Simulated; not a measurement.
# Bilayer P: surface electronic structure, part 2 of 3

How far below the vacuum do the levels of bilayer P lie, and where along the normal do they sit?

DFT, PBE, plane-wave PAW, default files, scalar-relativistic.

So far, work function, upper face (eV): step 3 (relaxation) 4.35.

### Step 4. Layer-resolved bands, DOS and potential

This is the main run. States are solved along the surface zone's path and weighed by where they lie along the normal, since photoemission sees the top layers.

Contents of input.yaml:

```yaml
crystal:
  lattice:
    - [4.3793, 0.0, 0.0]
    - [0.0, 3.3164, 0.0]
    - [0.0, 0.0, 22.37276816]
  atoms:
    - { symbol: P, position: [0.4193291259, 0.5, 0.6609755548] }
    - { symbol: P, position: [0.0806708741, 0.0, 0.6609755548] }
    - { symbol: P, position: [0.9199476442, 0.0, 0.5656110024] }
    - { symbol: P, position: [0.5800523558, 0.5, 0.5656110024] }
    - { symbol: P, position: [0.4199476442, 0.0, 0.4343889976] }
    - { symbol: P, position: [0.0800523558, 0.5, 0.4343889976] }
    - { symbol: P, position: [0.9193291259, 0.5, 0.3390244452] }
    - { symbol: P, position: [0.5806708741, 0.0, 0.3390244452] }
kpoints:
  mp_grid: { grid: [6, 8, 1] }
scf:
  occupations: { method: fermi_dirac, width: 0.02 }
  n_extra_bands: 8
hamiltonian:
  xc: pbe
  pseudopotentials: { kind: paw }
output:
  forces: true
  write_potential: true
  volumetric_format: []
  efg: { contact_densities: true }
  dos:
    projected: true
    de: 0.05
    e_range: [-30, 12]
    method: { smearing: { sigma: 0.12, scheme: gaussian } }
  eigenstates:
    kpoints:
      - [0.5, 0.0, 0.0]
      - [0.45, 0.0, 0.0]
      - [0.4, 0.0, 0.0]
      - [0.35, 0.0, 0.0]
      - [0.3, 0.0, 0.0]
      - [0.25, 0.0, 0.0]
      # [... 40 more points ...]
      - [0.5, 0.07142857, 0.0]
      - [0.5, 0.03571429, 0.0]
    e_range: [-8.0, 6.0]
    unfold:
      supercell_matrix: [[1, 0, 0], [0, 1, 0], [0, 0, 1]]
      layers: { axis: 3, edges: [0.15644, 0.417614, 0.582386, 0.582832, 0.84356] }
```

Command:

```sh
> dft run input.yaml --threads 2 --pin off --max-ram 4096MiB --backend cpu --events-out ev --progress --plain --runs-dir out
```

Numbers of over 12 decimals in the logs are rounded to 6 here.

Log:

```text
[...]
Crystal: 8 atoms, lattice volume = 324.931 Å³
Basis set: ecut = 420 eV, 6403 PW (Γ), exchange–correlation on 60×48×300 points (8 copies of the dense FFT grid, shifted against one another)
Bands: 28, of which v1, the nominal top of the filled ones, is band 20 counted from 1 (19 counted from 0)
Symmetry: 8 space group operations
[...]
k-points: 20 of 48
[...]
SCF iter   1: F=—  HF=-6045.249878 eV  |F-HF|=—  |Δ(HF+E_count)|=         —  Δρ=1.77e-3  dr2=8.51e-2  ethr=1.77e-3  ⟨swp⟩=10.4  Hψ=3926  notcnv=0
[...]
SCF iter   7: F=-6045.241436 eV  HF=-6045.241436 eV  |F-HF|=3.80e-8  |Δ(HF+E_count)|=   1.12e-8  Δρ=4.07e-6  dr2=7.36e-8  ethr=2.50e-10  ⟨swp⟩=18.4  Hψ=5379  notcnv=0
SCF 1 converged in 7 iterations: F = -6045.241436 eV  dr2 = 7.36e-8
[...]
SCF converged after 7 iterations
Free energy (F): -6045.241436 eV
[...]
Internal energy: -6045.241404 eV  (E = F + TS)
E sigma→0 (E₀):  -6045.241420 eV
Entropy (-TS):   -0.000033 eV (-0.004 meV/atom)
Fermi energy:    1.328866 eV
[...]
--- Forces (eV/Å), atoms counted from 1 ---
  atom   1  P      0.00488963     0.00000000     0.11578228
  atom   2  P     -0.00488963     0.00000000     0.11578228
  atom   3  P      0.01057015     0.00000000     0.04453786
  atom   4  P     -0.01057015     0.00000000     0.04453786
  atom   5  P      0.01057015     0.00000000    -0.04453786
  atom   6  P     -0.01057015     0.00000000    -0.04453786
  atom   7  P      0.00488963     0.00000000    -0.11578228
  atom   8  P     -0.00488963     0.00000000    -0.11578228
  max |Σ_I F_I| component: 8.33e-17 eV/Å
[...]
atom   1  P  V_zz =    -8.050500   η = 0.0585   by run symmetry: allowed
            electrostatic potential = -1486.119332 V   contact ρ = 16026.403053 e/Å³
  atom   2  P  V_zz =    -8.050500   η = 0.0585   by run symmetry: allowed
            electrostatic potential = -1486.119332 V   contact ρ = 16026.403053 e/Å³
  atom   3  P  V_zz =    -7.383732   η = 0.0489   by run symmetry: allowed
            electrostatic potential = -1486.046355 V   contact ρ = 16026.738194 e/Å³
  atom   4  P  V_zz =    -7.383732   η = 0.0489   by run symmetry: allowed
            electrostatic potential = -1486.046355 V   contact ρ = 16026.738194 e/Å³
  atom   5  P  V_zz =    -7.383732   η = 0.0489   by run symmetry: allowed
            electrostatic potential = -1486.046355 V   contact ρ = 16026.738194 e/Å³
  atom   6  P  V_zz =    -7.383732   η = 0.0489   by run symmetry: allowed
            electrostatic potential = -1486.046355 V   contact ρ = 16026.738194 e/Å³
  atom   7  P  V_zz =    -8.050500   η = 0.0585   by run symmetry: allowed
            electrostatic potential = -1486.119332 V   contact ρ = 16026.403053 e/Å³
  atom   8  P  V_zz =    -8.050500   η = 0.0585   by run symmetry: allowed
            electrostatic potential = -1486.119332 V   contact ρ = 16026.403053 e/Å³
--- Band table (eV; the first three rows and the last of 20) ---
  k-point 0: bands = [... 16 lower, -1.0469, -0.9489, 0.1960, 1.2115, 1.4467, 1.9761, 2.0316, 2.2853, ... 4 higher]
  k-point 1: bands = [... 16 lower, -1.3878, -0.8451, 0.2536, 1.0180, 1.6077, 2.1482, 3.1443, 3.3533, ... 4 higher]
  k-point 2: bands = [... 16 lower, -1.2549, -0.7131, 0.0423, 0.2695, 1.6403, 1.8530, 2.3267, 2.8288, ... 4 higher]
  k-point 19: bands = [... 16 lower, -0.7681, -0.7681, -0.7681, -0.7681, 3.1704, 3.1704, 3.1704, 3.1704, ... 4 higher]
```

Wall time 20 s (2 threads of Arm Neoverse V1, shared host); peak memory 0.61 GiB; 39 s of CPU time.

Numbers from this step:

```yaml
free_energy: -6045.2414 eV
fermi_energy: 1.329 eV
gap_by_band_count: 0.2353 eV
share_of_occupied_states_in_no_projected_shell: 0.0161 of the occupied states in the window
dos_at_the_fermi_level: 0.2054 states/eV/cell
work_function_upper_face: 4.331 eV
work_function_lower_face: 4.331 eV
```

A(k,E), total over k along the path and E. Zero: Fermi level.

Ten even steps from '0' (0.0 eV⁻¹) to '9' (8.7 eV⁻¹), each cell a mean:
```
136354331121375204100000000000
000124421341159983000000000000
000001222113420010000000000000
000001221000000000000000000000
012001000200000000000000000000
132310122230000000000000000000
400321000014000000000000014996
411041000111300013553344444003
031135422112332344456530041000
035544562222246642100024410000
953000013102244200000000034448
675100001311248920000000410037
036731000122240183000003221060
201344530013200005300013423853
110233234222000001530043000411
011024346410122100154340002200
001223444422267984247810015000
000000002656620026767540042000
000001221241000000121344540000
000002122120000000000014400000
000130000001000000000000000000
000200000002000000000000000000
```
Columns: k along the path (Å⁻¹) from 0 to 3.33; rows upwards: E (eV) from -7.7 to 1.15.

A(k,E), top over k along the path and E. Zero: Fermi level.

Ten even steps from '0' (0.00 eV⁻¹) to '9' (2.92 eV⁻¹), each cell a mean:
```
035354331121274204100000000000
000124421331149883000000000000
000001222113410010000000000000
000001221000000000000000000000
012001000200000000000000000000
132310122230000000000000000000
400321000013000000000000003996
411041000011300013443343434003
031124322111231234446430031000
035533452222345642100024410000
953000012001244200000000034448
675100001211237820000000410026
035731000112330073000003121050
201344420013200004300013423842
100233234221000001530042000411
011024346410122100154330002200
000113443422267984247700014000
000000002556620026756540042000
000001221231000000121244540000
000002122120000000000013300000
000130000001000000000000000000
000200000001000000000000000000
```
Columns: k along the path (Å⁻¹) from 0 to 3.33; rows upwards: E (eV) from -7.7 to 1.15.

A(k,E), middle over k along the path and E. Zero: Fermi level.

Ten even steps from '0' (0.00 eV⁻¹) to '9' (3.56 eV⁻¹), each cell a mean:
```
145343231121265203100000000000
000124421331049872000000000000
000001221113420010000000000000
000001221000000000000000000000
012001000200000000000000000000
122310112230000000000000000000
400321000013000000000000013875
201041000111300013443343444002
020125532112332344446530031000
025533452211235532100024410000
742000013001233100000000034336
664100001311237920000000310026
035620000122230173000003121050
201234420002200004300013423742
100122223111000001430033000311
011023245310122100143240001300
001223444322245763246700005000
000000002544510014667530032000
000001221230000000121343440000
000002121120000000000024400000
000130000001000000000000000000
000200000002000000000000000000
```
Columns: k along the path (Å⁻¹) from 0 to 3.33; rows upwards: E (eV) from -7.7 to 1.15.

Peaks of A(k,E) at the labelled points: for each region the eleven nearest the zero at most, each over 6 % of that point's highest, and the highest may be left out; weight and spread sum the levels within three half widths or 0.3 eV, so near peaks share levels. Peaks of the spectral function, the first 40 of 69 rows:

| point | weight on | E (eV) | A (1/eV) | weight near the peak | rms spread of levels (eV) |
| --- | --- | --- | --- | --- | --- |
| X | total | -4.44 | 12.39 | 2 | 0 |
| X | total | -3.26 | 21.79 | 6 | 0.067 |
| X | total | -3.14 | 16.26 | 6 | 0.067 |
| X | total | -1.66 | 12.75 | 4 | 0.136 |
| X | total | -1.4 | 13.17 | 4 | 0.136 |
| X | top | -4.44 | 3.779 | 0.61 | 0 |
| X | top | -3.24 | 7.411 | 1.943 | 0.062 |
| X | top | -3.14 | 5.613 | 1.943 | 0.062 |
| X | top | -1.66 | 4.721 | 1.383 | 0.136 |
| X | top | -1.4 | 4.222 | 1.383 | 0.136 |
| X | middle | -4.44 | 4.815 | 0.778 | 0 |
| X | middle | -3.3 | 8.84 | 2.1 | 0.071 |
| X | middle | -3.14 | 5.01 | 2.1 | 0.071 |
| X | middle | -1.66 | 3.272 | 1.223 | 0.134 |
| X | middle | -1.4 | 4.684 | 1.223 | 0.134 |
| Γ | total | -2.58 | 7.117 | 3 | 0.177 |
| Γ | total | -2.38 | 8.029 | 3 | 0.129 |
| Γ | total | -2.28 | 7.983 | 2 | 0.049 |
| Γ | total | -1.14 | 6.326 | 1 | 0 |
| Γ | total | -0.12 | 6.725 | 2 | 0.118 |
| Γ | total | 0.12 | 6.788 | 2 | 0.118 |
| Γ | total | 0.68 | 10.04 | 3 | 0.135 |
| Γ | total | 0.96 | 6.812 | 2 | 0.127 |
| Γ | top | -2.58 | 2.172 | 0.908 | 0.176 |
| Γ | top | -2.38 | 2.237 | 0.849 | 0.13 |
| Γ | top | -2.28 | 2.132 | 0.542 | 0.049 |
| Γ | top | -1.14 | 2.088 | 0.33 | 0 |
| Γ | top | -0.12 | 2.101 | 0.633 | 0.118 |
| Γ | top | 0.12 | 2.174 | 0.633 | 0.118 |
| Γ | top | 0.68 | 2.968 | 0.947 | 0.137 |
| Γ | top | 0.96 | 2.446 | 0.679 | 0.127 |
| Γ | middle | -2.58 | 2.757 | 1.176 | 0.177 |
| Γ | middle | -2.38 | 3.532 | 1.295 | 0.126 |
| Γ | middle | -2.28 | 3.702 | 0.911 | 0.049 |
| Γ | middle | -1.14 | 2.144 | 0.338 | 0 |
| Γ | middle | -0.12 | 2.519 | 0.73 | 0.118 |
| Γ | middle | 0.12 | 2.415 | 0.73 | 0.118 |
| Γ | middle | 0.66 | 4.186 | 1.097 | 0.125 |
| Γ | middle | 0.96 | 1.904 | 0.636 | 0.125 |
| Y | total | -5.46 | 14.48 | 4 | 0.064 |

The DOS has structure finer than the step of the table below, so its rows give means over 0.5 eV, whole bins alone (the curve runs from -17.7 to 0.925 eV). Peaks (eV: height): total -5.67: 6.03, -5.38: 5.79, -4.08: 8.02, -3.17: 4.90, -2.38: 5.55, -1.88: 7.46, 0.72: 5.16; P 3p -6.28: 3.82, -5.78: 5.38, -5.38: 4.75, -4.08: 6.94, -3.17: 4.29, -2.38: 4.57, -1.88: 6.21; P 3s -15.07: 1.83, -14.47: 1.73, -13.68: 2.17, -13.07: 3.20, -12.57: 2.42, -10.38: 2.94, -9.78: 2.71.

Table of DOS by E, zero at the Fermi level; means over each step; values in states/eV/cell:

| E (eV) | total | P 3p | P 3s |
| --- | --- | --- | --- |
| -16.5 | 4.6e-5 | 0 | 4.2e-5 |
| -16.0 | 0.282 | 0.0377 | 0.243 |
| -15.5 | 1.39 | 0.270 | 1.12 |
| -15.0 | 1.79 | 0.457 | 1.33 |
| -14.5 | 1.73 | 0.481 | 1.24 |
| -14.0 | 2.01 | 0.588 | 1.41 |
| -13.5 | 1.96 | 0.526 | 1.42 |
| -13.0 | 3.35 | 0.927 | 2.41 |
| -12.5 | 2.37 | 0.614 | 1.74 |
| -12.0 | 0.835 | 0.244 | 0.587 |
| -11.5 | 0.669 | 0.234 | 0.431 |
| -11.0 | 0.640 | 0.243 | 0.391 |
| -10.5 | 2.59 | 1.02 | 1.54 |
| -10.0 | 3.46 | 1.35 | 2.08 |
| -9.5 | 2.29 | 0.948 | 1.32 |
| -9.0 | 1.76 | 0.743 | 0.999 |
| -8.5 | 1.47 | 0.688 | 0.766 |
| -8.0 | 0.886 | 0.443 | 0.432 |
| -7.5 | 0.586 | 0.293 | 0.286 |
| -7.0 | 1.98 | 1.44 | 0.512 |
| -6.5 | 2.94 | 2.65 | 0.235 |
| -6.0 | 3.96 | 3.62 | 0.273 |
| -5.5 | 5.17 | 4.37 | 0.711 |
| -5.0 | 3.35 | 2.77 | 0.524 |
| -4.5 | 3.11 | 2.62 | 0.428 |
| -4.0 | 6.06 | 5.26 | 0.676 |
| -3.5 | 4.15 | 3.72 | 0.330 |
| -3.0 | 3.63 | 3.15 | 0.389 |
| -2.5 | 4.59 | 3.83 | 0.608 |
| -2.0 | 5.41 | 4.49 | 0.781 |
| -1.5 | 3.46 | 2.88 | 0.480 |
| -1.0 | 1.72 | 1.45 | 0.210 |
| -0.5 | 0.262 | 0.222 | 0.0314 |
| 0.0 | 0.445 | 0.364 | 0.0506 |
| 0.5 | 2.34 | 1.68 | 0.372 |

This run's widths, added to any smearing of the DOS itself: Gaussian 0.2 eV, Lorentzian 0.05 eV plus 0.08 an eV of depth. Intensity against binding energy, zero at the Fermi level; values in % of the maximum within 13 eV:

| binding energy (eV) | 21.2 eV | 60 eV | 1486.7 eV | 8047.8 eV |
| --- | --- | --- | --- | --- |
| -1 | 1.34 | 1.51 | 1.78 | 1.37 |
| 0 | 4.62 | 4.71 | 4.80 | 3.19 |
| 1 | 36.1 | 35.5 | 34.4 | 21.6 |
| 2 | 94.5 | 94.7 | 94.7 | 62.0 |
| 3 | 69.5 | 68.1 | 62.8 | 37.3 |
| 4 | 94.9 | 92.4 | 86.1 | 51.4 |
| 5 | 65.3 | 65.9 | 67.1 | 44.7 |
| 6 | 68.7 | 66.2 | 60.6 | 35.0 |
| 7 | 32.5 | 36.1 | 44.8 | 35.7 |
| 8 | 16.0 | 23.2 | 39.9 | 38.6 |
| 9 | 20.0 | 33.6 | 64.8 | 66.1 |
| 10 | 25.8 | 47.0 | 95.6 | 99.3 |
| 11 | 9.80 | 24.8 | 51.6 | 54.1 |
| 12 | - | 25.9 | 58.0 | 62.2 |
| 13 | - | 40.2 | 92.5 | 100 |
| 14 | - | 33.3 | 76.5 | 82.8 |
| 15 | - | 24.9 | 58.6 | 63.7 |
| 16 | - | 12.2 | 29.3 | 32.1 |
| 17 | - | 4.42 | 10.3 | 11.1 |

Maxima picked by a test of local sharpness, so broad peaks and shoulders can be missing; peaks within 0.45 eV of a curve's cut are left out. Valence peaks, by row:

| photon energy (eV) | binding energy (eV) | height (% of the maximum within 13 eV) | main shell | its share (%) |
| --- | --- | --- | --- | --- |
| 21.2 | 9.9 | 26.17 | P 3p | 79 |
| 21.2 | 5.65 | 79.01 | P 3p | 97.38 |
| 21.2 | 4 | 95.5 | P 3p | 97.58 |
| 21.2 | 2.4 | 83.46 | P 3p | 96.97 |
| 21.2 | 1.9 | 100 | P 3p | 96.88 |
| 21.2 | 0.3 | 8.673 | P 3p | 97.36 |
| 60 | 13 | 40.28 | P 3s | 72.42 |
| 60 | 9.9 | 47.29 | P 3s | 60.41 |
| 60 | 5.6 | 77.72 | P 3p | 85.98 |
| 60 | 4.8 | 66.18 | P 3p | 83.7 |
| 60 | 4 | 92.97 | P 3p | 87.79 |
| 60 | 2.4 | 83.9 | P 3p | 85.07 |
| 60 | 1.9 | 100 | P 3p | 84.86 |
| 60 | 0.3 | 8.621 | P 3p | 86.05 |
| 1487 | 13 | 92.59 | P 3s | 92.16 |
| 1487 | 9.95 | 96.09 | P 3s | 87.28 |
| 1487 | 5.5 | 76.36 | P 3p | 56.57 |
| 1487 | 4.8 | 67.83 | P 3p | 53.11 |
| 1487 | 4.05 | 87.01 | P 3p | 60.78 |
| 1487 | 3.2 | 66.87 | P 3p | 63.39 |
| 1487 | 2.4 | 82.4 | P 3p | 55.84 |
| 1487 | 1.9 | 100 | P 3p | 55.14 |
| 1487 | 0.3 | 8.452 | P 3p | 57.18 |
| 8048 | 13 | 100.2 | P 3s | 98.22 |
| 8048 | 9.95 | 99.73 | P 3s | 96.99 |
| 8048 | 7.15 | 36.79 | P 3s | 90.05 |
| 8048 | 5.45 | 49.15 | P 3s | 78.67 |
| 8048 | 4.8 | 45.54 | P 3s | 80.56 |
| 8048 | 4.05 | 52.37 | P 3s | 75.18 |
| 8048 | 3.15 | 38.75 | P 3s | 73.58 |
| 8048 | 2.4 | 53.25 | P 3s | 78.77 |
| 8048 | 1.9 | 65.31 | P 3s | 79.25 |

The planar mean, electrostatic potential oscillates, so the rows of the table below give means over windows of 1 Å about each position, cut where the curve ends. Its maxima inside the range that stand out by 2 % of the span (Å: eV): 8.7: -0.929, 11.2: 2.80, 13.7: -0.929. Its minima: 7.6: -16.3, 9.7: -16.3, 12.7: -16.3, 14.8: -16.3.

From the Fermi level. The planar mean, electrostatic potential by z; means over each step:

| z (Å) | planar mean, electrostatic potential (eV) |
| --- | --- |
| 0 | 4.33 |
| 1 | 4.33 |
| 2 | 4.33 |
| 3 | 4.33 |
| 4 | 4.33 |
| 5 | 4.29 |
| 6 | 3.54 |
| 7 | -6.42 |
| 8 | -10.1 |
| 9 | -5.74 |
| 10 | -11.3 |
| 11 | 1.74 |
| 12 | -5.37 |
| 13 | -11.0 |
| 14 | -4.89 |
| 15 | -12.1 |
| 16 | 1.99 |
| 17 | 4.21 |
| 18 | 4.32 |
| 19 | 4.33 |
| 20 | 4.33 |
| 21 | 4.33 |
| 22 | 4.33 |

The intensity has structure finer than the step of the table below, so its rows give means over 1 eV, whole bins alone (the curve runs from -17.7 to 1.43 eV). Peaks (eV: height): P K-beta -3.9: 100.0; P K-beta, E along x -3.8: 111; P K-beta, E along y -4.0: 96.3; P K-beta, E along z -2.0: 149; P L2,3 -13.1: 99.9, -10.0: 97.4, -2.0: 48.4.

Shapes are the site's partial DOS without matrix elements, which overweights lines from ligand s bands. Table of intensity by emission energy less the core level's binding energy, zero at the Fermi level; means over each step; values in % of the unpolarised maximum:

| emission energy less the core level's binding energy (eV) | P K-beta | P K-beta, E along x | P K-beta, E along y | P K-beta, E along z | P L2,3 |
| --- | --- | --- | --- | --- | --- |
| -17 | 2.65 | 2.73 | 2.67 | 2.56 | 12.0 |
| -16 | 5.25 | 5.47 | 5.13 | 5.16 | 33.6 |
| -15 | 9.48 | 10.2 | 9.83 | 8.39 | 63.7 |
| -14 | 13.2 | 14.3 | 14.9 | 10.5 | 83.9 |
| -13 | 15.1 | 14.7 | 18.9 | 11.8 | 96.4 |
| -12 | 13.6 | 11.6 | 18.6 | 10.5 | 65.8 |
| -11 | 16.5 | 14.2 | 22.5 | 12.8 | 59.4 |
| -10 | 24.1 | 24.4 | 26.5 | 21.4 | 91.7 |
| -9 | 23.4 | 25.2 | 22.7 | 22.2 | 66.8 |
| -8 | 24.1 | 25.4 | 22.6 | 24.2 | 39.3 |
| -7 | 43.7 | 43.5 | 47.3 | 40.2 | 30.2 |
| -6 | 76.9 | 76.5 | 87.0 | 67.2 | 28.9 |
| -5 | 84.6 | 86.5 | 87.6 | 79.7 | 37.2 |
| -4 | 96.4 | 105 | 92.9 | 91.1 | 34.9 |
| -3 | 91.8 | 97.7 | 74.5 | 103 | 30.8 |
| -2 | 90.8 | 90.7 | 43.6 | 138 | 43.9 |
| -1 | 46.7 | 48.8 | 15.5 | 75.8 | 17.9 |
| 0 | 12.9 | 12.5 | 5.32 | 20.8 | 2.91 |

Sums over each group's atoms; left-over states aren't shared out by site. Site centres, by row:

| group | element | shell | occupied states | centre of occupied part (eV) | centre up to the window's top (eV) |
| --- | --- | --- | --- | --- | --- |
| layer 1 | P | 3s | 3.235 | -10.12 | -9.877 |
| layer 1 | P | 3p | 6.584 | -5.244 | -4.909 |
| layer 2 | P | 3s | 3.25 | -10.11 | -9.772 |
| layer 2 | P | 3p | 6.591 | -5.387 | -5.017 |
| layer 3 | P | 3s | 3.25 | -10.11 | -9.772 |
| layer 3 | P | 3p | 6.591 | -5.387 | -5.017 |
| other layers | P | 3s | 3.235 | -10.12 | -9.877 |
| other layers | P | 3p | 6.584 | -5.244 | -4.909 |

Window up to 0.9 eV. Shell moments, by row:

| element | shell | occupied states an atom | centre of occupied part (eV) | rms width of occupied part (eV) | centre up to the window's top (eV) | rms width up to the window's top (eV) |
| --- | --- | --- | --- | --- | --- | --- |
| P | 3s | 1.621 | -10.11 | 4.088 | -9.824 | 4.392 |
| P | 3p | 3.294 | -5.316 | 3.403 | -4.963 | 3.589 |

Shapes are the site's partial DOS without matrix elements, which overweights lines from ligand s bands. Emission peaks, by row:

| line | energy (eV) | height (%) |
| --- | --- | --- |
| P K-beta | -13 | 15.4 |
| P K-beta | -9.8 | 25.22 |
| P K-beta | -5.5 | 85.86 |
| P K-beta | -3.85 | 100 |
| P K-beta | -2.1 | 95.4 |
| P K-beta, E along x | -13.4 | 15.51 |
| P K-beta, E along x | -9.6 | 26.99 |
| P K-beta, E along x | -5.45 | 85.91 |
| P K-beta, E along x | -3.8 | 111.1 |
| P K-beta, E along y | -12.75 | 19.6 |
| P K-beta, E along y | -10.25 | 27.87 |
| P K-beta, E along y | -5.65 | 93.11 |
| P K-beta, E along y | -4 | 96.35 |
| P K-beta, E along z | -9.65 | 23.53 |
| P K-beta, E along z | -5.4 | 79.74 |
| P K-beta, E along z | -1.95 | 149.5 |
| P L2,3 | -13.05 | 100 |
| P L2,3 | -9.95 | 97.42 |
| P L2,3 | -7.2 | 32.84 |
| P L2,3 | -5.35 | 38.32 |
| P L2,3 | -4.1 | 37.85 |
| P L2,3 | -1.95 | 48.52 |

The spectra weight each projected shell by its atomic cross section (Dirac–Hartree–Slater) and angular factor, for unpolarised light with the analyser at 54.7° from the beam. Broadening, on top of any smearing of the DOS itself: a Gaussian of 0.2 eV and a Lorentzian of 0.05 eV plus 0.08 times the binding energy (full widths), Fermi edge at 77 K. Each atom is damped by exp[−depth/(λ cos θ)], θ = 30° from the normal, λ from the universal curve. Curves are cut 10 eV under the photon energy, above any shell that the free atom's threshold puts out of reach, or at the lower edge of the window: 11.2 eV at 21.2 eV, 17.7 eV at 60 eV, 17.7 eV at 1486.7 eV and 17.7 eV at 8047.8 eV. Dipole terms alone, which is rough above 3 keV; no background, satellites or final-state effects.

How the area divides among the shells (%):

| shell | 21.2 eV | 60 eV | 1486.7 eV | 8047.8 eV |
| --- | --- | --- | --- | --- |
| P 3s | 5.1 | 33.9 | 69.7 | 91.5 |
| P 3p | 94.9 | 66.1 | 30.3 | 8.5 |

Cross sections used, in Mb an electron:

| shell | 21.2 eV | 60 eV | 1486.7 eV | 8047.8 eV |
| --- | --- | --- | --- | --- |
| P 3s | 0.075 | 0.18 | 7.5e-4 | 1.1e-5 |
| P 3p | 0.40 | 0.17 | 1.6e-4 | 4.8e-7 |

Regions along c: top from 13.0 to 18.9 Å, middle from 9.3 to 13.0 Å.

States with weight above 0.08 nearest the zero at X of the zone, within the window kept, -7.9 to 1.2 eV (levels that the program groups as degenerate share a row):

| E (eV) | weight, total | weight, top | weight, middle |
| --- | --- | --- | --- |
| -4.45 | 2.00 | 0.61 | 0.78 |
| -3.30 | 2.00 | 0.38 | 1.22 |
| -3.25 | 2.00 | 0.87 | 0.25 |
| -3.14 | 2.00 | 0.69 | 0.63 |
| -1.67 | 2.00 | 0.74 | 0.51 |
| -1.40 | 2.00 | 0.64 | 0.72 |

States with weight above 0.08 nearest the zero at Γ of the zone, within the window kept, -7.9 to 1.2 eV (levels that the program groups as degenerate share a row):

| E (eV) | weight, total | weight, top | weight, middle |
| --- | --- | --- | --- |
| -2.81 | 1.00 | 0.32 | 0.35 |
| -2.59 | 1.00 | 0.31 | 0.38 |
| -2.38 | 1.00 | 0.28 | 0.44 |
| -2.28 | 1.00 | 0.26 | 0.47 |
| -1.13 | 1.00 | 0.33 | 0.34 |
| -0.12 | 1.00 | 0.31 | 0.38 |
| 0.12 | 1.00 | 0.32 | 0.35 |
| 0.65 | 1.00 | 0.27 | 0.46 |
| 0.70 | 1.00 | 0.32 | 0.36 |
| 0.96 | 1.00 | 0.36 | 0.27 |

States with weight above 0.08 nearest the zero at Y of the zone, within the window kept, -7.9 to 1.2 eV (levels that the program groups as degenerate share a row):

| E (eV) | weight, total | weight, top | weight, middle |
| --- | --- | --- | --- |
| -5.46 | 2.00 | 0.73 | 0.54 |
| -5.33 | 2.00 | 0.65 | 0.69 |
| -3.41 | 2.00 | 0.46 | 1.06 |
| -3.39 | 2.00 | 0.68 | 0.63 |
| -2.88 | 2.00 | 0.80 | 0.39 |
| -2.52 | 2.00 | 0.57 | 0.85 |
| 0.65 | 2.00 | 0.72 | 0.55 |
| 0.69 | 2.00 | 0.53 | 0.94 |
| 1.10 | 2.00 | 0.47 | 1.05 |

States with weight above 0.08 nearest the zero at S of the zone, within the window kept, -7.9 to 1.2 eV (levels that the program groups as degenerate share a row):

| E (eV) | weight, total | weight, top | weight, middle |
| --- | --- | --- | --- |
| -5.92 | 4.00 | 1.15 | 1.70 |
| -5.39 | 4.00 | 1.35 | 1.29 |
| -2.10 | 4.00 | 1.22 | 1.56 |

The largest force component on a free atom is 0.116 eV/Å. The relaxation held a dispersion term that this run leaves out, so the two needn't agree; the term doesn't enter the levels. At the Fermi level the DOS is 0.21 states/eV a cell, a small value.

[end of part 2 of 3]

[Logs are printed without paths, hosts, clocks, repeated set-up lines and the standing remarks that a program may print on its own settings, such as how far it seeks lower states.]

[Hosts, paths, dates, database ids (printed as entryN), source tags and the programs' standing remarks are cut or masked in the printed files.]

[Maps of the electrostatic potential energy from the program leave out the sawtooth potential of an applied field or a dipole correction, so their vacuum need not be flat; work functions include it.]
